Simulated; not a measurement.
# Charge state 0 of V_B in BP (F-43m)

One charge state (0) of a vacancy in BP (F-43m), run in a cell of 36 host atoms with 1 B taken out.

Program: an electronic-structure code. Level of theory: plane-wave PAW DFT, r2SCAN; relaxation and single points of a defect supercell. Results are calculated unless marked as measured.

**1. Starting point**

The cell holds 35 atoms: 17 B and 18 P. Cell: a = 6.415 Å, b = 9.623 Å, c = 9.623 Å, α = 60.0°, β = 60.0°, γ = 60.0°. It derives from BP (space group F-43m). Nearest the centre at fractional (0.500, 0.333, 0.667): P4 at 1.96 Å, P22 at 1.96 Å, P6 at 1.96 Å, P10 at 1.96 Å, B9 at 3.21 Å, B11 at 3.21 Å, B32 at 3.21 Å, B5 at 3.21 Å.

Structure file:

```xyz
35
Lattice="0.0000 4.5364 4.5364 6.8046 0.0000 6.8046 6.8046 6.8046 0.0000" Properties=species:S:1:pos:R:3 pbc="T T T"
B     0.0000    0.0000    0.0000
P     3.4023    3.4023    3.4023
B     2.2682    2.2682    0.0000
P     5.6705    5.6705    3.4023
B     4.5364    4.5364    0.0000
P     7.9386    7.9386    3.4023
B     2.2682    0.0000    2.2682
P     5.6705    3.4023    5.6705
B     4.5364    2.2682    2.2682
P     7.9386    5.6705    5.6705
B     6.8046    4.5364    2.2682
P    10.2068    7.9386    5.6705
B     4.5364    0.0000    4.5364
P     7.9386    3.4023    7.9386
B     6.8046    2.2682    4.5364
P    10.2068    5.6705    7.9386
B     9.0727    4.5364    4.5364
P    12.4750    7.9386    7.9386
B     0.0000    2.2682    2.2682
P     3.4023    5.6705    5.6705
B     2.2682    4.5364    2.2682
P     5.6705    7.9386    5.6705
B     4.5364    6.8046    2.2682
P     7.9386   10.2068    5.6705
B     2.2682    2.2682    4.5364
P     5.6705    5.6705    7.9386
B     4.5364    4.5364    4.5364
P     7.9386    7.9386    7.9386
P    10.2068   10.2068    7.9386
B     4.5364    2.2682    6.8046
P     7.9386    5.6705   10.2068
B     6.8046    4.5364    6.8046
P    10.2068    7.9386   10.2068
B     9.0727    6.8046    6.8046
P    12.4750   10.2068   10.2068
```

Known beforehand: the electronic dielectric constant, 9.31, and the static one, 9.42, computed on the host (DFPT, PBEsol, on the r2SCAN cell), and a cell off the functional's own equilibrium shifts the ionic part.

The cell's shortest repeat is 6.4 Å.

Spin is on, and the cell's moment is fixed at 3 μB.

**2. Relaxation, r2SCAN**

Random displacements of about 0.05 Å break the site symmetry at the start, so that the relaxation can reach a distorted minimum if there is one. Forces are taken at one point at (¼, ¼, ¼). The moment is locked at 3 μB to get this spin state; other moments, where tried, are runs of their own.

q0_M3.relax/input.yaml reads:

```yaml
crystal:
  lattice:
    - [0.0, 2.26818541, 2.26818541]
    - [2.26818541, 0.0, 2.26818541]
    - [2.26818541, 2.26818541, 0.0]
  atoms:
    - { symbol: B, position: [0.0, 0.0, 0.0] }
    - { symbol: P, position: [0.75, 0.75, 0.75] }
  supercell: [2, 3, 3]
  defects: [{ vacancy: 28 }]
basis:
  ecutwfc: 500
  xc_grid: 2
hamiltonian:
  xc: r2scan
  pseudopotentials: { kind: paw, paw: { folder: soft_1 } }
kpoints:
  mp_grid: { grid: [1, 1, 1], shift: [0.25, 0.25, 0.25] }
magnetization:
  spin_polarized: true
  initial_magnetization: 3
  spin_locking: { lock_magnetization: hard }
scf:
  occupations: { method: fixed }
  max_iter: 60
output:
  forces: true
  charged_corrections: { epsilon: 9.31, static_epsilon: 9.42 }
relax:
  f_tol: 0.02
  max_steps: 80
  random_displacement: { amplitude: 0.05, seed: 4730 }
checkpoint:
  write: "../q0_M3.relax.run"
  compress: false
  write_wavefunctions: true
  write_every: 100000
```

The run is started by

```sh
$ dft run input.yaml --threads 8 --pin off --max-ram 15073MiB --backend cpu --events-out ev --progress --plain --runs-dir out
```

Numbers of over 12 decimals in the logs are rounded to 6 here.

Log:

```text
[... repeated set-up lines and file paths are left out, and long positions are rounded to six places ...]
Warning: This run holds its total moment fixed (magnetization.spin_locking.lock_magnetization: hard) and mixes its density by anderson or broyden (scf.mixing.algorithm, typed or taken by auto). [...]
Engine: dft, x86_64-unknown-linux-gnu
Pseudopotentials: kind: paw
Pseudopotential: B, paw, valence charge 3, recommended cutoff 500 eV (meta_gga), soft_1/B.paw
Pseudopotential: P, paw, valence charge 5, recommended cutoff 500 eV (meta_gga), soft_1/P.paw
Functional definition: r2SCAN
  parameter k0 = 0.174
  parameter k1 = 0.065
  parameter a1 = 4.9479
  exchange = r2scan_x(k0 = k0, k1 = k1, a1 = a1)
  correlation = r2scan_c
Crystal: 35 atoms, lattice volume = 420.086 Å³
Basis set: ecut = 500 eV, 10687 PW (Γ), exchange–correlation on 96×144×144 points (8 copies of the dense FFT grid, shifted against one another)
Bands: 107, of which v1, the nominal top of the filled ones, is band 71 counted from 1 (70 counted from 0)
Symmetry: 1 space group operations
k-points: 1
Non-local potential: B, projectors of the file, l = 0: 2, l = 1: 2, l = 2: 1
Non-local potential: P, projectors of the file, l = 0: 2, l = 1: 2, l = 2: 1
PAW form: soft (Blöchl's): semilocal exchange-correlation on the pseudo side does not see the compensation charge
PAW frozen core: B, regenerated for the run's functional (the file was generated under x = pbe(κ = 0.804, μ = 0.219515), c = pbe(β = 0.066725))
PAW frozen core: P, regenerated for the run's functional (the file was generated under x = pbe(κ = 0.804, μ = 0.219515), c = pbe(β = 0.066725))
PAW one-centre angular grid: B, 302 points (default); XC on 223 of its mesh's 2233 points in the sphere
PAW one-centre angular grid: P, 302 points (default); XC on 160 Gauss nodes
Initial density: superposition of atomic densities (chi_scale 0.1, normalization cell)
Starting moments: Σ|m| = 3 μB on 35 of 35 sites
Initial wavefunctions: pseudopotential atomic-orbital guess
Functional: x = r2scan, c = r2scan; τ floored in thin density (d = 2e-4 eV/Å³)
SCF iter   1: F=—  HF=-16343.756335 eV  |F-HF|=—  |Δ(HF+E_count)|=         —  Δρ=4.30e-2 (↑4.14e-2 ↓4.30e-2)  dr2=3.20e1  dr2_τ=9.17e-1  dr2_m=2.45e-1  M=3.000 μB ∫|m|=3.006 μB  β_m=1.20  ethr=3.10e-3  ⟨swp⟩=6.0  Hψ=811  notcnv=0  defer=66
preconditioner: auto → Resta (q_TF=auto, 2.274 Å⁻¹)  ε∞=4.5  [insulator: Δε(μ)=1.156 eV  Ē_g=11.482 eV  n_scr=82 (ndim 8)  ℏωp=21.5 eV  f_vac=0.000  ε∞_Penn≈4.5]
spin=Collinear: Resta preconditioning applied to the charge; magnetization (m = ρ↑ − ρ↓) channel mixes plain (no charge-response kernel on spin).
SCF iter   2: F=—  HF=-16340.114598 eV  |F-HF|=—  |Δ(HF+E_count)|=    3.64e0  Δρ=2.87e-2 (↑2.86e-2 ↓2.87e-2)  dr2=1.42e1  dr2_τ=2.98e-2  dr2_m=3.41e-3  M=3.000 μB ∫|m|=3.110 μB  β_m=1.20  ethr=3.10e-3  ⟨swp⟩=3.0  Hψ=357  notcnv=0  defer=69  κ⁻¹=1.0e0(r=1)
SCF iter   3: F=—  HF=-16337.965661 eV  |F-HF|=—  |Δ(HF+E_count)|=    2.15e0  Δρ=1.07e-2 (↑1.04e-2 ↓1.07e-2)  dr2=1.68e0  dr2_τ=6.84e-3  dr2_m=3.72e-3  M=3.000 μB ∫|m|=3.181 μB  β_m=1.20  ethr=3.10e-3  ⟨swp⟩=2.0  Hψ=341  notcnv=0  defer=67  κ⁻¹=7.3e-2(r=2)
SCF iter   4: F=—  HF=-16337.942875 eV  |F-HF|=—  |Δ(HF+E_count)|=   2.28e-2  Δρ=5.30e-3 (↑5.24e-3 ↓5.30e-3)  dr2=4.92e-1  dr2_τ=1.43e-3  dr2_m=5.42e-4  M=3.000 μB ∫|m|=3.154 μB  β_m=1.20  ethr=1.19e-3  ⟨swp⟩=3.0  Hψ=307  notcnv=0  defer=69  κ⁻¹=7.7e-3(r=3)
SCF iter   5: F=—  HF=-16337.925867 eV  |F-HF|=—  |Δ(HF+E_count)|=   1.70e-2  Δρ=1.12e-3 (↑1.12e-3 ↓1.07e-3)  dr2=1.32e-2  dr2_τ=2.25e-4  dr2_m=1.20e-3  M=3.000 μB ∫|m|=3.123 μB  β_m=1.20  ethr=3.49e-4  ⟨swp⟩=3.0  Hψ=289  notcnv=0  defer=69  κ⁻¹=7.0e-4(r=4)
SCF iter   6: F=—  HF=-16337.933184 eV  |F-HF|=—  |Δ(HF+E_count)|=   7.32e-3  Δρ=7.35e-4 (↑7.35e-4 ↓7.20e-4)  dr2=6.27e-3  dr2_τ=1.28e-4  dr2_m=3.68e-5  M=3.000 μB ∫|m|=3.134 μB  β_m=1.20  ethr=9.34e-6  ⟨swp⟩=3.0  Hψ=287  notcnv=0  defer=69  κ⁻¹=1.6e-4(r=5)
SCF iter   7: F=—  HF=-16337.934901 eV  |F-HF|=—  |Δ(HF+E_count)|=   1.72e-3  Δρ=3.90e-4 (↑3.73e-4 ↓3.90e-4)  dr2=1.21e-3  dr2_τ=3.21e-5  dr2_m=3.08e-5  M=3.000 μB ∫|m|=3.136 μB  β_m=1.20  ethr=4.44e-6  ⟨swp⟩=3.0  Hψ=379  notcnv=0  defer=69  κ⁻¹=6.1e-5(r=6)
SCF iter   8: F=—  HF=-16337.935790 eV  |F-HF|=—  |Δ(HF+E_count)|=   8.89e-4  Δρ=1.56e-4 (↑1.43e-4 ↓1.56e-4)  dr2=2.37e-4  dr2_τ=3.38e-6  dr2_m=4.14e-6  M=3.000 μB ∫|m|=3.133 μB  β_m=1.20  ethr=8.55e-7  ⟨swp⟩=2.5  Hψ=326  notcnv=0  defer=69  κ⁻¹=5.2e-6(r=7)
SCF iter   9: F=—  HF=-16337.935906 eV  |F-HF|=—  |Δ(HF+E_count)|=   1.16e-4  Δρ=5.85e-5 (↑5.85e-5 ↓5.50e-5)  dr2=3.59e-5  dr2_τ=3.95e-7  dr2_m=5.62e-7  M=3.000 μB ∫|m|=3.133 μB  β_m=1.20  ethr=1.68e-7  ⟨swp⟩=2.0  Hψ=271  notcnv=0  defer=69  κ⁻¹=1.7e-6(r=8)
SCF iter  10: F=—  HF=-16337.935923 eV  |F-HF|=—  |Δ(HF+E_count)|=   1.73e-5  Δρ=1.41e-5 (↑1.41e-5 ↓1.35e-5)  dr2=2.06e-6  dr2_τ=8.23e-8  dr2_m=1.19e-7  M=3.000 μB ∫|m|=3.133 μB  β_m=1.20  ethr=7.09e-9  ⟨swp⟩=5.0  Hψ=671  notcnv=0  κ⁻¹=4.0e-7(r=8)
SCF iter  11: F=-16337.935923 eV  HF=-16337.935924 eV  |F-HF|=2.89e-7  |Δ(HF+E_count)|=   3.50e-7  Δρ=8.59e-6 (↑8.15e-6 ↓8.59e-6)  dr2=8.38e-7  dr2_τ=4.25e-8  dr2_m=8.86e-9  M=3.000 μB ∫|m|=3.133 μB  ethr=1.46e-9  ⟨swp⟩=4.0  Hψ=508  notcnv=0
SCF 1 converged in 11 iterations: F = -16337.935923 eV  dr2 = 8.38e-7
  greatest PAW one-centre occupation: 0.799 electrons in one spin orbital (limit 2), on the P atom at site 3 (counted from 0), in its partial waves of l = 0
relax step   1: F+E_penalty+E_count = -16337.93592335 eV  Δ(F+E_penalty+E_count) = +0.000e0 eV  max|allowed force component| = 1.793e0 eV/Å  Δτ_max = 0.0000 Å  (11 SCF iters, dr2 threshold 1.00e-5 eV, accepted)
[... the SCF cycles and remarks between the steps are left out from here to the last step ...]
relax step   2: F+E_penalty+E_count = -16338.68079009 eV  Δ(F+E_penalty+E_count) = -7.449e-1 eV  max|allowed force component| = 8.480e-1 eV/Å  Δτ_max = 0.0677 Å  (7 SCF iters, dr2 threshold 1.00e-4 eV, accepted)
relax step   3: F+E_penalty+E_count = -16338.92554585 eV  Δ(F+E_penalty+E_count) = -2.448e-1 eV  max|allowed force component| = 1.392e-1 eV/Å  Δτ_max = 0.0469 Å  (6 SCF iters, dr2 threshold 4.49e-5 eV, accepted)
relax step   4: F+E_penalty+E_count = -16338.90220346 eV  Δ(F+E_penalty+E_count) = +2.334e-2 eV  max|allowed force component| = 3.049e-1 eV/Å  Δτ_max = 0.0202 Å  (7 SCF iters, dr2 threshold 1.21e-6 eV, rejected (line search))
[...]
SCF 5 converged in 8 iterations: F = -16338.931298 eV  dr2 = 2.24e-8
relax step   5: F+E_penalty+E_count = -16338.93129819 eV  Δ(F+E_penalty+E_count) = -5.752e-3 eV  max|allowed force component| = 8.006e-3 eV/Å  Δτ_max = 0.0086 Å  (8 SCF iters, accepted)
NSCF: frozen V_eff on 1 k-points
the band table was solved once a step of the walk had ended and its energy, with any forces and stress, was formed, with the checks that follow a solve (1373 applications of the Hamiltonian). They found nothing against the state; [...]
iter 1 solved again at ethr=1.59e-11 eV; its pass at ethr=3.10e-3 eV (dr2=2.24e-8 eV) is discarded
SCF iter   1: F=—  HF=-16338.931298 eV  |F-HF|=—  |Δ(HF+E_count)|=         —  Δρ=1.32e-6 (↑1.32e-6 ↓1.26e-6)  dr2=2.24e-8  dr2_τ=2.73e-10  dr2_m=1.04e-9  M=3.000 μB ∫|m|=3.140 μB  β_m=1.20  ethr=1.59e-11  ⟨swp⟩=1.0  Hψ=602  notcnv=0
SCF iter   2: F=-16338.931298 eV  HF=-16338.931298 eV  |F-HF|=8.86e-9  |Δ(HF+E_count)|=   1.24e-8  Δρ=9.33e-7 (↑9.33e-7 ↓9.23e-7)  dr2=1.30e-8  dr2_τ=4.90e-11  dr2_m=5.02e-11  M=3.000 μB ∫|m|=3.140 μB  ethr=1.59e-11  ⟨swp⟩=3.0  Hψ=478  notcnv=0
SCF 6 converged in 2 iterations: F = -16338.931298 eV  dr2 = 1.30e-8
NSCF: frozen V_eff on 1 k-points
the band table was solved once a step of the walk had ended and its energy, with any forces and stress, was formed, with the checks that follow a solve (888 applications of the Hamiltonian). They found nothing against the state; [...]
SCF converged after 2 iterations
Stability not checked: this state was not tested for a lower state beside it, because the mixer in use, unlike msr1, does not test its closes by its own steps (another_mixer; see scf.mixing.algorithm and scf.lower_state_search)
Magnetization: 3.0000 μB (72.0000 up, 69.0000 down)
Absolute magnetization: 3.1422 μB (∫|ρ↑−ρ↓|, with the PAW one-centre terms)
Spin contamination: 0.0161 ħ² per cell (⟨S²⟩ above its minimum at these occupations)
Per-site moments (μB) at R_I (Å): [(-0.00226804, 0.804355), (0.051524, 0.804625), (-0.00338114, 0.805282), [... 32 left out ...]
Free energy (F): -16338.931298 eV
Harris-Foulkes:  -16338.931298 eV  (|F-HF|=8.86e-9)
Internal energy: -16338.931298 eV  (E = F + TS)
E sigma→0 (E₀):  -16338.931298 eV
Fermi energy:    9.385881 (↑ 9.385881, ↓ 8.249606) eV
--- Per-component energies (eV) ---
  E_band       = 307.082873
  E_kinetic    = 2116.433724
  E_local      = -1155.428351  (includes V_loc(G=0)·N_el)
  E_nonlocal   = 692.602110
  E_hartree    = 331.397748
  E_xc         = -1790.846072
  E_vxc        = -1914.470554  (∫ρ·V_xc dr)
  E_paw        = -11541.857879  (= ΣΔE_a)
  E_vpaw       = -181.766447  (= ΣTr[D̂ρ^β])
  E_aug_tail   = 0.000005  (compensation charges beyond the density's cutoff)
  E_vtau       = 86.916826  (kinetic-family band-sum trace: ∫τ·v_τ [+ j·A + Jᵃ·Aᵃ] dr)
  E_ewald      = -4989.283904
  E_core_change = -1.948678  (= ΣΔE_core)
  E_smearing   = -0.000000  (= −TS)
  E_closure    = -0.000000  (closes the sum)
  Σ components = -16338.931298   (vs F -16338.931298, Δ=0.00e0)
--- Forces (eV/Å), atoms counted from 1 ---
  atom   1  B      0.00106738    -0.00035202     0.00514678
  atom   2  P      0.00242095    -0.00233327     0.00155567
  atom   3  B      0.00508416     0.00251813     0.00000092
  atom   4  P     -0.00287505    -0.00364045    -0.00145043
  atom   5  B      0.00217490     0.00157077     0.00017848
  atom   6  P     -0.00465201    -0.00518601    -0.00053887
  atom   7  B      0.00190271    -0.00018130     0.00124518
  atom   8  P     -0.00408453    -0.00196170    -0.00517742
  atom   9  B      0.00110413    -0.00183423     0.00056948
  atom  10  P      0.00192689     0.00126593     0.00131062
  atom  11  B      0.00099598    -0.00277803     0.00427434
  atom  12  P      0.00787962    -0.00002154     0.00252833
  atom  13  B     -0.00358557    -0.00160305     0.00172855
  atom  14  P     -0.00547464     0.00301375    -0.00113011
  atom  15  B     -0.00305209    -0.00000811    -0.00106559
  atom  16  P      0.00206342     0.00398998    -0.00224036
  atom  17  B     -0.00325943    -0.00092213    -0.00340063
  atom  18  P     -0.00672552    -0.00092822    -0.00475265
  atom  19  B      0.00233171     0.00095067     0.00267246
  atom  20  P     -0.00118686    -0.00424060    -0.00035599
  atom  21  B      0.00287083     0.00424837     0.00252533
  atom  22  P     -0.00197454     0.00270458    -0.00379564
  atom  23  B      0.00025468    -0.00081086     0.00320599
  atom  24  P      0.00064428     0.00012465     0.00033544
  atom  25  B      0.00042475     0.00139102     0.00122328
  atom  26  P     -0.00496990     0.00085359     0.00521623
  atom  27  B      0.00658273     0.00293251     0.00033267
  atom  28  P      0.00411751     0.00130739     0.00277659
  atom  29  P      0.00458672    -0.00300780     0.00064202
  atom  30  B     -0.00416856     0.00285354    -0.00282122
  atom  31  P     -0.00177645    -0.00186615    -0.00427057
  atom  32  B      0.00085496    -0.00120509     0.00447141
  atom  33  P     -0.00000543     0.00172752    -0.00423860
  atom  34  B     -0.00089389     0.00199054    -0.00392559
  atom  35  P     -0.00495300     0.00416303     0.00052682
  max |Σ_I F_I| component: 4.73e-3 eV/Å
--- Band table (eV) ---
  k-point 0 ↑: bands = ["-7.0821", "-5.5120", "-5.2973", "-5.2070", [... 99 left out ...] "14.9101", "15.0109", "15.0784", "15.1066"]
  k-point 0 ↓: bands = ["-6.9939", "-5.4184", "-5.2069", "-5.1494", [... 99 left out ...] "15.0911", "15.1161", "15.2062", "15.2173"]
--- Relaxed structure (5 steps of the walk, 4 accepted, 0 SCFs on fresh bases) ---
  F+E_penalty+E_count = -16338.93129819 eV   max|allowed force component| = 8.006e-3 eV/Å
  atoms:
    - { symbol: B, position: [-0.004034, 0.001203, 0.001986] }
    - { symbol: P, position: [0.371662, 0.249888, 0.251969] }
    - { symbol: B, position: [-0.004161, 0.001371, 0.335307] }
    - { symbol: P, position: [0.373399, 0.248748, 0.582708] }
    - { symbol: B, position: [-0.005897, 0.001864, 0.668848] }
    - { symbol: P, position: [0.371387, 0.247097, 0.923978] }
    - { symbol: B, position: [-0.002216, 0.334146, 0.001389] }
    - { symbol: P, position: [0.373361, 0.583605, 0.250175] }
    - { symbol: B, position: [-0.005823, 0.334894, 0.335829] }
    - { symbol: P, position: [0.371380, 0.589877, 0.581113] }
    - { symbol: B, position: [-0.005750, 0.335349, 0.669415] }
    - { symbol: P, position: [0.373825, 0.582720, 0.916669] }
    - { symbol: B, position: [-0.002858, 0.667490, 0.001522] }
    - { symbol: P, position: [0.372407, 0.917110, 0.251093] }
    - { symbol: B, position: [-0.003984, 0.667992, 0.335249] }
    - { symbol: P, position: [0.371602, 0.918035, 0.583829] }
    - { symbol: B, position: [-0.002232, 0.667425, 0.668161] }
    - { symbol: P, position: [0.373298, 0.916276, 0.917545] }
    - { symbol: B, position: [0.497242, -1.3624578748538951e-5, 0.001860] }
    - { symbol: P, position: [0.873225, 0.249827, 0.251466] }
    - { symbol: B, position: [0.495441, 0.001634, 0.335568] }
    - { symbol: P, position: [0.873928, 0.250340, 0.584273] }
    - { symbol: B, position: [0.496749, 0.001465, 0.669135] }
    - { symbol: P, position: [0.873939, 0.249370, 0.917927] }
    - { symbol: B, position: [0.496000, 0.334531, 0.001258] }
    - { symbol: P, position: [0.873528, 0.583481, 0.250194] }
    - { symbol: B, position: [0.496818, 0.335159, 0.335388] }
    - { symbol: P, position: [0.873939, 0.583895, 0.583406] }
    - { symbol: P, position: [0.874192, 0.583001, 0.917011] }
    - { symbol: B, position: [0.496544, 0.667563, 0.001448] }
    - { symbol: P, position: [0.873248, 0.916644, 0.250625] }
    - { symbol: B, position: [0.497241, 0.667839, 0.334016] }
    - { symbol: P, position: [0.873179, 0.917503, 0.583775] }
    - { symbol: B, position: [0.495992, 0.667310, 0.668457] }
    - { symbol: P, position: [0.873521, 0.916171, 0.917451] }
```

Elapsed: 15 s, on 8 threads of Intel Xeon 6975P-C (Granite Rapids), shared host; peak memory 1.2 GiB; 1.7 min of CPU time.

The steps of the relaxation:

| step | energy less that of the first step (eV) | largest force component (eV/Å) |
| --- | --- | --- |
| 1 | 0.0000 | 1.7934 |
| 2 | -0.7449 | 0.8480 |
| 3 | -0.9896 | 0.1392 |
| 4 | -0.9663 | 0.3049 |
| 5 | -0.9954 | 0.0080 |

Relaxation step 4 was tried and not accepted.

The atoms that moved most (Å, from the sites as typed, ahead of the random displacement, the mean shift of all atoms taken out):

| atom | dx | dy | dz | length |
| --- | --- | --- | --- | --- |
| P6 | 0.016 | 0.037 | -0.028 | 0.049 |
| P10 | 0.016 | -0.028 | 0.036 | 0.048 |
| P4 | -0.027 | -0.008 | -0.008 | 0.029 |
| B11 | 0.019 | -0.004 | -0.004 | 0.019 |
| P12 | -0.018 | -0.001 | -0.001 | 0.018 |
| B5 | 0.014 | -0.008 | -0.006 | 0.017 |
| B9 | 0.014 | -0.006 | -0.008 | 0.017 |
| B23 | 0.013 | 0.006 | 0.003 | 0.015 |

Final coordinates:

```xyz
35
Lattice="0.0000 4.5364 4.5364 6.8046 0.0000 6.8046 6.8046 6.8046 0.0000" Properties=species:S:1:pos:R:3 pbc="T T T"
B     0.0217   -0.0048   -0.0101
P     3.4149    3.4005    3.3864
B     2.2909    2.2627   -0.0095
P     5.6577    5.6589    3.3865
B     4.5639    4.5245   -0.0141
P     7.9686    7.9720    3.3661
B     2.2832   -0.0006    2.2637
P     5.6735    3.3960    5.6649
B     4.5640    2.2588    2.2524
P     7.9681    5.6389    5.6986
B     6.8370    4.5290    2.2558
P    10.2027    7.9333    5.6610
B     4.5523   -0.0026    4.5290
P     7.9491    3.3980    7.9299
B     6.8266    2.2632    4.5273
P    10.2195    5.6584    7.9325
B     9.0881    4.5364    4.5314
P    12.4783    7.9369    7.9283
B     0.0126    2.2683    2.2556
P     3.4111    5.6724    5.6612
B     2.2945    4.5309    2.2586
P     5.6792    7.9402    5.6679
B     4.5631    6.8066    2.2634
P     7.9429   10.2106    5.6614
B     2.2849    2.2586    4.5264
P     5.6728    5.6651    7.9330
B     4.5628    4.5359    4.5344
P     7.9430    7.9343    7.9377
P    10.2069   10.2055    7.9327
B     4.5523    2.2624    6.7950
P     7.9427    5.6668   10.1987
B     6.8172    4.5285    6.8000
P    10.2155    7.9334   10.2043
B     9.0893    6.7986    6.7908
P    12.4770   10.2055   10.1968
```

The largest force component ends at 0.0080 eV/Å, within the tolerance of 0.02 eV/Å. The energy fell by 1.00 eV, counted from the randomly displaced start.

Neighbours of the ideal centre at the end:

| atom | distance (Å) |
| --- | --- |
| P22 | 1.959 |
| P4 | 1.987 |
| P10 | 2.016 |
| P6 | 2.022 |
| B9 | 3.177 |
| B5 | 3.180 |
| B27 | 3.189 |
| B23 | 3.192 |
| B11 | 3.194 |
| B34 | 3.210 |
| B32 | 3.210 |
| B25 | 3.213 |
| B19 | 3.217 |
| B17 | 3.219 |
| B7 | 3.221 |

[end of part 1 of 2]

[Logs are printed without paths, hosts, clocks, repeated set-up lines and the standing remarks that a program may print on its own settings, such as how far it seeks lower states.]

[Hosts, paths, dates, database ids (printed as entryN), source tags and the programs' standing remarks are cut or masked in the printed files.]

[A defect's name tells the site on which it was built; relaxed atoms can leave that site.]

[For some hosts the program warned that the k-mesh of the response run may be too coarse for force constants and the static dielectric constant; such warnings are not shown here.]
